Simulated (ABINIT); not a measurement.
An input for ABINIT 10.8.3 (In2S3 (R-3c)):

```
acell 3*1.0 Angstrom
rprim 
  3.280500000020 1.893997558088 5.856666666700
  -3.280500000020 1.893997558088 5.856666666700
  0.000000000000 -3.787995116177 5.856666666700
ntypat 2
znucl 49 16
natom 10
typat 1 1 1 1 2 2 2 2 2 2
xred 
  0.355000000000 0.355000000000 0.355000000000
  0.145000000000 0.145000000000 0.145000000000
  0.645000000000 0.645000000000 0.645000000000
  0.855000000000 0.855000000000 0.855000000000
  0.560000000000 0.940000000000 0.250000000000
  0.250000000000 0.560000000000 0.940000000000
  0.940000000000 0.250000000000 0.560000000000
  0.440000000000 0.060000000000 0.750000000000
  0.750000000000 0.440000000000 0.060000000000
  0.060000000000 0.750000000000 0.440000000000
pp_dirpath "pseudos"
pseudos "In.upf, S.upf"
ecut 33
ngkpt 2 2 2
nshiftk 1
shiftk 0 0 0
kptopt 1
chksymbreak 0
istwfk *1
occopt 1
irdwfk 1
optdriver 3
nband 185
ecuteps 3.2
inclvkb 2
awtr 1
symchi 1
irdqps 1
gwcalctyp 28
nqptdm 3
qptdm 
  0.5000000000 0.0000000000 0.0000000000
  0.5000000000 0.5000000000 0.0000000000
  0.5000000000 0.5000000000 0.5000000000
indata_prefix "in"
outdata_prefix "out"
tmpdata_prefix "tmp"
```

```sh
OMP_NUM_THREADS=1 mpirun -n 8 abinit run.abi > log; mrgscr < mrgscr.stdin
```

Estimate wall time and host memory on 8 MPI ranks of Arm Neoverse N1, shared host.

It took 79 s; on shared hardware allow 39 s to 2.6 min. Peak host memory was 5.3 GiB.

[Paths, hosts, dates, memory and timing lines, banners, echoed tables and standing remarks are left out of the program output.]

[Logs are printed without paths, hosts, clocks, repeated set-up lines and the standing remarks that a program may print on its own settings, such as how far it seeks lower states.]

[Runs of the session that timed out or met a known fault of the program may be left out.]

[Hosts, paths, dates, database ids (printed as entryN), source tags and the programs' standing remarks are cut or masked in the printed files.]

[G0W0 gaps are taken among the corrected bands and points alone; a level outside them can change the order at an edge.]

[Where the unnamed code stands beside ABINIT at settings called matched, ABINIT's density can come from a denser mesh and the files from another edition; pairs whose starting gaps differed by over 0.03 eV were left out, so agreement reads better than it is.]
